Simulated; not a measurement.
# SrO (Fm-3m): Se_O, q = −1, part 2 of 2

Aim: the structure, spin and electronic states of Se_O in SrO (Fm-3m) with charge −1. The model is a cell of 54 host atoms with 1 O taken out and 1 Se put in.

Plane-wave PAW DFT, r2SCAN; relaxation and single points of a defect supercell at fixed charge in a uniform background.

So far: Starting point; Relaxation, r2SCAN.

### 3. Levels and charges at this geometry

Level of this step: plane-wave PAW DFT, r2SCAN; single point of a charged defect supercell on the structure relaxed with r2SCAN; PAW set soft_1.

Defect states can disperse in a cell of this size, so the energy is taken again at a 2×2×2 shifted mesh, on the relaxed structure. This run also reports how far each state near the gap is spread, and the spin density at the nuclei.

The sampling is now a 2×2×2 shifted mesh.

The input, qm1_M1.point/input.yaml:

```yaml
crystal:
  checkpoint: "../qm1_M1.relax.run"
  host: checkpoint
total_charge: -1
basis:
  ecutwfc: 500
  xc_grid: 2
hamiltonian:
  xc: r2scan
  pseudopotentials: { kind: paw, paw: { folder: soft_1 } }
kpoints:
  mp_grid: { grid: [2, 2, 2], shift: [0.5, 0.5, 0.5] }
magnetization:
  spin_polarized: true
  initial_magnetization: 1
  spin_locking: { lock_magnetization: hard }
scf:
  occupations: { method: fermi_dirac, width: 0.01 }
  max_iter: 100
output:
  forces: true
  eigenvalues: true
  charged_corrections:
    epsilon: 3.86
    static_epsilon: 21.43
    defect_position: [0.666667, 0.666667, 0.333333]
  eigenstates: { localisation: true }
  populations: true
  efg: {}
  band_densities: [{ bands: [v1, v1] }, { bands: [c1, c1] }]
  write_density: true
  write_potential: true
  volumetric_format: npy
checkpoint:
  read: "../qm1_M1.relax.run"
  write: "../qm1_M1.point.run"
  compress: false
  write_wavefunctions: false
  write_every: 100000
```

Run with:

```console
$ dft run input.yaml --threads 4 --pin off --max-ram 15073MiB --backend cpu --events-out ev --progress --plain --runs-dir out
```

Numbers of over 12 decimals in the logs are rounded to 6 here.

Log:

```text
[...]
crystal.checkpoint: the structure is that of <dir>, a `relax` run, at its step 8: its result, under r2scan at a charge of -1 e; 54 atoms read, 0 with a starting moment; crystal.structure_sha256 for this input is
Sr: output.efg is read without spin–orbit coupling, which moves field gradients at and beside such atoms by some per cent and up to a factor of two; PAW files take it under magnetization.noncollinear and magnetization.spin_orbit
[...]
Crystal: 54 atoms, lattice volume = 927.516 Å³
Basis set: ecut = 500 eV, 23505 PW (Γ), exchange–correlation on 160×160×160 points (8 copies of the dense FFT grid, shifted against one another)
Bands: 276, of which v1, the nominal top of the filled ones, is band 222 counted from 1 (221 counted from 0)
Symmetry: 1 space group operations
[...]
k-points: 4 of 8 (time reversal used)
[...]
Stability of the state it starts from, as read at its close in the collinear treatment: not read, because the mixer in use, unlike msr1, does not test its closes by its own steps (another_mixer); its run was given moments
Starting moments: Σ|m| = 1 μB on 54 of 54 sites; this step starts from the density that it was given
[...]
SCF iter  10: F=-116327.745789 eV  HF=-116327.745789 eV  |F-HF|=2.55e-9  |Δ(HF+E_count)|=   2.75e-8  Δρ=7.17e-7 (↑7.11e-7 ↓7.17e-7)  dr2=8.17e-9  dr2_τ=2.54e-10  dr2_m=4.39e-11  M=1.000 μB ∫|m|=1.139 μB  ethr=1.01e-11  ⟨swp⟩=8.9  Hψ=13372  notcnv=0
SCF 1 converged in 10 iterations: F = -116327.745789 eV  dr2 = 8.17e-9
[...]
this state was not tested for a lower state beside it, because the mixer in use, unlike msr1, does not test its closes by its own steps (another_mixer; see scf.mixing.algorithm and scf.lower_state_search)
SCF converged after 10 iterations
Magnetization: 1.0000 μB (222.0000 up, 221.0000 down)
Absolute magnetization: 1.1331 μB (∫|ρ↑−ρ↓|, with the PAW one-centre terms)
[...]
Per-site moments (μB) at R_I (Å): [(0.00935425, 1.047700), (-0.00106755, 0.998698), (0.00935172, 1.047547), [... 51 left out ...]
Free energy (F): -116327.745789 eV
[...]
Internal energy: -116327.743838 eV  (E = F + TS)
E sigma→0 (E₀):  -116327.744813 eV
Entropy (-TS):   -0.001951 eV (-0.036 meV/atom)
Fermi energy:    11.747962 (↑ 11.837429, ↓ 9.774350) eV
[...]
--- Forces (eV/Å), atoms counted from 1 ---
  atom   1  Sr     0.01400577    -0.06754946     0.02525914
  atom   2  O     -0.03338624     0.03627429    -0.02509208
  [... 11 atoms left out ...]
  atom  14  O     -0.00498454     0.00008405     0.00606076
  [... 12 atoms left out ...]
  atom  27  Sr     0.03022878    -0.06178713     0.05045776
  [... 3 atoms left out ...]
  atom  31  Sr    -0.06383267     0.03529128     0.03268959
  [... 1 atom left out ...]
  atom  33  Sr    -0.04152546     0.06423480    -0.02572893
  atom  34  O      0.02799552    -0.04336249     0.02077143
  [... 8 atoms left out ...]
  atom  43  Sr     0.04460263     0.02872765    -0.06253941
  [... 1 atom left out ...]
  atom  45  Sr    -0.02947170    -0.03430202     0.06297840
  [... 3 atoms left out ...]
  atom  49  Sr     0.06661289    -0.03291368    -0.04515498
  atom  50  O     -0.04598222     0.02459880     0.02825179
  [... 1 atom left out ...]
  atom  52  Se    -0.00043880    -0.00056944    -0.00049328
  [... 2 atoms left out ...]
  max |Σ_I F_I| component: 1.90e-3 eV/Å
--- PAW observables at the nuclei: V_zz in 10²¹ V/m², potentials from the cell's mean, atoms counted from 1 ---
  [... 26 lines on atoms farther from the defect left out ...]
  atom  14  O  V_zz =    -0.496369   η = 0.6658   by run symmetry: allowed
            electrostatic potential = -626.137643 V   contact ρ = 2155.747037 e/Å³   contact ρ_s (e/Å³): all electrons -0.009643, valence -0.015027
  [... 24 lines on atoms farther from the defect left out ...]
  atom  27  Sr V_zz =    -6.693854   η = 0.0360   by run symmetry: allowed
[...]
atom  31  Sr V_zz =    -6.702010   η = 0.0399   by run symmetry: allowed
[...]
atom  33  Sr V_zz =    -6.682549   η = 0.0367   by run symmetry: allowed
[...]
atom  34  O  V_zz =    -0.485420   η = 0.9265   by run symmetry: allowed
[...]
atom  43  Sr V_zz =    -6.695906   η = 0.0411   by run symmetry: allowed
[...]
atom  45  Sr V_zz =    -6.671800   η = 0.0417   by run symmetry: allowed
[...]
atom  49  Sr V_zz =    -6.692370   η = 0.0394   by run symmetry: allowed
[...]
atom  50  O  V_zz =    -0.485462   η = 0.9067   by run symmetry: allowed
[...]
atom  52  Se V_zz =    -0.102380   η = 0.3966   by run symmetry: allowed
[...]
--- Charged-cell corrections in eV (Makov–Payne, q = -1.000 e, ε = 3.860 of the electrons, 21.430 with the ions) ---
[...]
E_corr1          = +0.552417  (monopole, q²α_M/2εL)
  F Makov-Payne    = n/a  (the rows are of the electrons' constant alone; dft place-levels tells what screens the charge)
[...]
--- Band table (eV; the first three rows and the last of 8) ---
[...]
[... further k-points left out ...]
--- Löwdin populations: 54 sites ---
  site symbol       q [e]    m [muB]
     0     Sr      8.3311     0.0010
     1      O      7.3861    -0.0018
  [... 11 atoms left out ...]
    13      O      7.3771    -0.0022
  [... 12 atoms left out ...]
    26     Sr      8.3378     0.0011
  [... 3 atoms left out ...]
    30     Sr      8.3378     0.0010
  [... 1 atom left out ...]
    32     Sr      8.3378     0.0010
    33      O      7.3755    -0.0019
  [... 8 atoms left out ...]
    42     Sr      8.3378     0.0010
  [... 1 atom left out ...]
    44     Sr      8.3378     0.0010
  [... 3 atoms left out ...]
    48     Sr      8.3378     0.0011
    49      O      7.3755    -0.0019
  [... 1 atom left out ...]
    51     Se     17.3595    -0.0027
  [... 2 atoms left out ...]
  spilling = 0.019922 (of n_electrons = 443.000000)
--- Band densities, each state counted as filled ---
  window                                       electrons  max residual (eV)  cut levels
  bands: [v1, v1]                    1.000000 + 1.000000             2.8e-4           0
  bands: [c1, c1]                    1.000000 + 1.000000             3.5e-4           0
```

Elapsed: 4.9 min, on 4 threads of Arm Neoverse V2, shared host; peak memory 6.6 GiB.

In the SCF lines HF is the Harris–Foulkes energy and dr2 the Hartree energy of the density residual, in eV; the loop may stop once dr2 is under the threshold and the program's other checks hold. Hψ counts applications of the Hamiltonian.

Under r2SCAN at a 2×2×2 shifted mesh the largest force component on this structure is 0.08 eV/Å.

From eigenstates.tsv, first k-point; energies on the run's zero. The participation number counts the atoms that a state is spread over, of 54; bands count from 0.

| spin | band | energy (eV) | occupation | participation | largest share on | share |
| --- | --- | --- | --- | --- | --- | --- |
| down | 215 | 7.518 | 1.00 | 24.6 | O6 | 0.07 |
| down | 216 | 7.579 | 1.00 | 20.0 | O6 | 0.07 |
| down | 217 | 7.580 | 1.00 | 20.1 | O6 | 0.08 |
| down | 218 | 7.804 | 1.00 | 5.8 | Se52 | 0.39 |
| down | 219 | 7.873 | 1.00 | 6.3 | Se52 | 0.37 |
| down | 220 | 7.877 | 1.00 | 6.2 | Se52 | 0.38 |
| down | 221 | 11.872 | 0.00 | 48.8 | Sr21 | 0.03 |
| down | 222 | 11.898 | 0.00 | 49.1 | Sr9 | 0.03 |
| down | 223 | 12.003 | 0.00 | 48.1 | Se52 | 0.03 |
| down | 224 | 12.350 | 0.00 | 47.5 | Sr31 | 0.03 |
| down | 225 | 12.366 | 0.00 | 47.8 | Sr27 | 0.03 |
| up | 216 | 7.580 | 1.00 | 20.0 | O6 | 0.07 |
| up | 217 | 7.581 | 1.00 | 20.2 | O6 | 0.07 |
| up | 218 | 7.798 | 1.00 | 6.0 | Se52 | 0.39 |
| up | 219 | 7.867 | 1.00 | 6.4 | Se52 | 0.37 |
| up | 220 | 7.871 | 1.00 | 6.4 | Se52 | 0.37 |
| up | 221 | 11.819 | 0.87 | 48.7 | Sr21 | 0.03 |
| up | 222 | 11.856 | 0.13 | 49.1 | Sr9 | 0.03 |
| up | 223 | 11.964 | 0.00 | 48.1 | Se52 | 0.03 |
| up | 224 | 12.298 | 0.00 | 47.4 | Sr31 | 0.03 |
| up | 225 | 12.324 | 0.00 | 47.7 | Sr27 | 0.03 |
| up | 226 | 12.529 | 0.00 | 48.3 | Sr7 | 0.03 |

Löwdin populations of the atoms near the centre, and their excess over far atoms of the same element, which can also hold differences between inequivalent host sites (the log counts sites from 0):

| atom | distance from the centre (Å) | electrons | excess |
| --- | --- | --- | --- |
| Se52 | 0.01 | 17.359 | - |
| Sr31 | 2.79 | 8.338 | 0.007 |
| Sr43 | 2.79 | 8.338 | 0.007 |
| Sr49 | 2.80 | 8.338 | 0.007 |
| Sr27 | 2.80 | 8.338 | 0.007 |
| Sr33 | 2.80 | 8.338 | 0.007 |
| Sr45 | 2.80 | 8.338 | 0.007 |
| O50 | 3.69 | 7.375 | -0.004 |

The atoms' spheres hold 0.22 of the 1 μB, none over 0.01 μB.

Contact couplings A = (2/3) μ0 ge μB gN μN ρs / (2S h), for each element's most abundant magnetic isotope:

| atom | isotope | distance from the centre (Å) | contact spin density (e/Å³) | A (MHz) |
| --- | --- | --- | --- | --- |
| Se52 | 77Se | 0.01 | -0.142 | -18.1 |
| Sr27 | 87Sr | 2.80 | -0.0769 | 2.2 |
| Sr49 | 87Sr | 2.80 | -0.0768 | 2.2 |
| Sr33 | 87Sr | 2.80 | -0.0766 | 2.2 |
| Sr43 | 87Sr | 2.79 | -0.0766 | 2.2 |
| Sr45 | 87Sr | 2.80 | -0.0762 | 2.2 |
| Sr31 | 87Sr | 2.79 | -0.0762 | 2.2 |
| Sr21 | 87Sr | 5.77 | -0.0746 | 2.1 |
| Sr13 | 87Sr | 5.76 | -0.0744 | 2.1 |
| Sr47 | 87Sr | 5.76 | -0.0742 | 2.1 |

Electrostatic potential energy in the ac plane at fractional y = 0.667, through the centre, with atoms of O and Se within 0.45 Å of it. With pseudopotentials it is smooth inside the atoms' cores, unlike the true potential.

Values in eV, 13 rows by 16 columns, each cell a mean:
```
-16   5  11  10   9 -11  -3  12  10  11  -6 -12  12  10  11   3
 12  12  11   9  10  12  12  11  10  10  11  12  12  10   9  10
 11   9  10  11  12  11  10   9  11  12  12  11   9  10  11  12
  0  11  10  12  -5  -8  10  10  11   6 -13   5  11  10  11  -8
-23   6  11  11   3 -21  -2  12  11  10 -14 -16  12  11  12  -7
  9  12  11   9  11  11  12  13  11  11  12  11  12  10   9  11
 11  10  10  11  11  11  11  11  11  11  11  12  11  10  11  11
  8  11  10  12   5   6  12  11  10  -1  -1   6  11  11  12   3
-23   7  11  12  -6 -25   2  12  11   0   9   2   6  12  12 -13
  0   9  11  10  11   1   6  12  11  10   2  -2   3  11  11  11
 11  11  10  10  10  11  11  11  10  11  12  10  11  11  11  11
 11   9   9  12  11  11  10   9  11  12  12  12  11  11  13  12
-12  10  10  12  -6 -19   6  11  11   4 -20  -1  12  11  12 -15
```
Columns run along a (10.9 Å; values clipped at the 3rd and 97th percentile), rows up along c (10.9 Å). Atoms in or near the plane, at fractional coordinates: O at (0.00, 0.00), O at (0.00, 0.33), O at (0.00, 0.67), O at (0.33, 0.00), O at (0.33, 0.33), O at (0.33, 0.67), O at (0.67, 0.00), Se at (0.67, 0.33), O at (0.67, 0.67).

Valence density in the ac plane at fractional y = 0.667, through the centre, with atoms of O and Se within 0.45 Å of it. It is the smooth field of the valence electrons, not physical close to the nuclei.

Ten steps, logarithmic in the rise over the least value, from '_' (0 e/Å³) to '@' (33 e/Å³), each cell a mean:
```
**++--..________..==++++==..________..--++**==::__________::==
----::..__________..::----..__________..::----::..__________..
__....________________....________________......______________
______________________________________________________________
______________________________________________________________
..____________..::::..______________..::....____________......
==::__________..--++==--..________..::==++--..__________::--==
**==::________..--****++--..________::++****==..________..==**
**++--..________..==++++--..________..--++++==::..________::==
----::..__________..::--::..____________::----::____________..
__....________________________________________________________
______________________________________________________________
____________________________________....______________________
..____________........____________..::::::..____________......
==::..________..--====::..________..--++**==::..________..--==
**++::________..--****++::________..--##@@@@==::..______..--**
**++--..________::==++++--..________..==##@@**--..________::==
::--::..__________..::--::..__________..::----::..__________..
__....________________....______________..........____________
______________________________________________________________
______________________________________________________________
..____________....::..______________......______________......
==::__________..--====--..________..::====--..__________..--==
**++::________..--++**++--..________::++****--..________..==**
```
Columns run along a (10.9 Å), rows up along c (10.9 Å). Atoms in or near the plane, at fractional coordinates: O at (0.00, 0.00), O at (0.00, 0.33), O at (0.00, 0.67), O at (0.33, 0.00), O at (0.33, 0.33), O at (0.33, 0.67), O at (0.67, 0.00), Se at (0.67, 0.33), O at (0.67, 0.67).

From the caveats of place-levels on the r2SCAN run of this state at a 2×2×2 shifted mesh, each cut to its opening words:

- charge −1 (1 μB): it parts from the run at its places by a charge that spreads by about 4.2 Å along one vector (1.5 Å or more is wide), by its potential at epsilon 3.86, taken [...]
- charge −1 (1 μB): a band-filling correction moves a carrier to the host's band edge, which changes its energy by -0.206 eV
- charge −1 (1 μB): its alignment with the host at atomic sites is doubtful: the cell is too small to show whether the defect's potential has decayed: take a larger one
- charge −1 (1 μB): its moments are held at its close (magnetization.spin_locking), by a field of 0.080 eV a Bohr magneton, and its energy and levels are of the state that this [...]
- charge −1 (1 μB): flagged: stability check not made

### 4. Results

| Property | Result |
| --- | --- |
| charge | −1 |
| total moment | 1.00 μB, locked in the input |
| energy gained in the first finished relaxation of this state as set up | 2.82 eV, from the randomly displaced start |
| largest displacement from the ideal sites | 0.22 Å |
| neighbours of Se52 | Sr 2.80, Sr 2.80, Sr 2.80, Sr 2.80, Sr 2.80, Sr 2.80 Å |
| move of Se52 off its site | 0.00 Å |
| states at the filling edge | filled in part |

What this shows: At charge −1 the cell relaxes by 2.82 eV from its start (a figure that depends in part on that start) in its first finished relaxation; after the last one (r2SCAN) atoms stand up to 0.22 Å from the ideal sites. place-levels (r2SCAN) holds charge −1 at 1 μB, and puts (0/−1) at 3.84 eV (with band filling) above the valence top, with a gap of 3.80 eV. The energy fell by 2.816 eV from the randomly displaced start; against the sites as typed, Sr49 ends farthest off, by 0.22 Å, once the mean shift is taken out. Against a neutral run at the same places, place-levels reads the difference in charge as wide (4.18 Å where it is widest against the cell, wide from 1.55 Å); the carrier so read can be that of either run. Under r2SCAN at a 2×2×2 shifted mesh, some levels at the filling edge are filled in part, under a smearing of 0.01 eV. Under r2SCAN at a 2×2×2 shifted mesh, the place-levels run that reads this state adds a band-filling term of -0.21 eV, which it does where it finds carriers beyond a band edge of the host. Under r2SCAN the spin or a carrier reads as spread out; as far as it is, those hyperfine couplings shrink as the cell grows and aren't those of a centre alone. What this leaves open: r2SCAN makes the gap too small and tends to spread out bound carriers.

[Logs are printed without paths, hosts, clocks, repeated set-up lines and the standing remarks that a program may print on its own settings, such as how far it seeks lower states.]

[Hosts, paths, dates, database ids (printed as entryN), source tags and the programs' standing remarks are cut or masked in the printed files.]

[A defect's name tells the site on which it was built; relaxed atoms can leave that site.]

[For some hosts the program warned that the k-mesh of the response run may be too coarse for force constants and the static dielectric constant; such warnings are not shown here.]
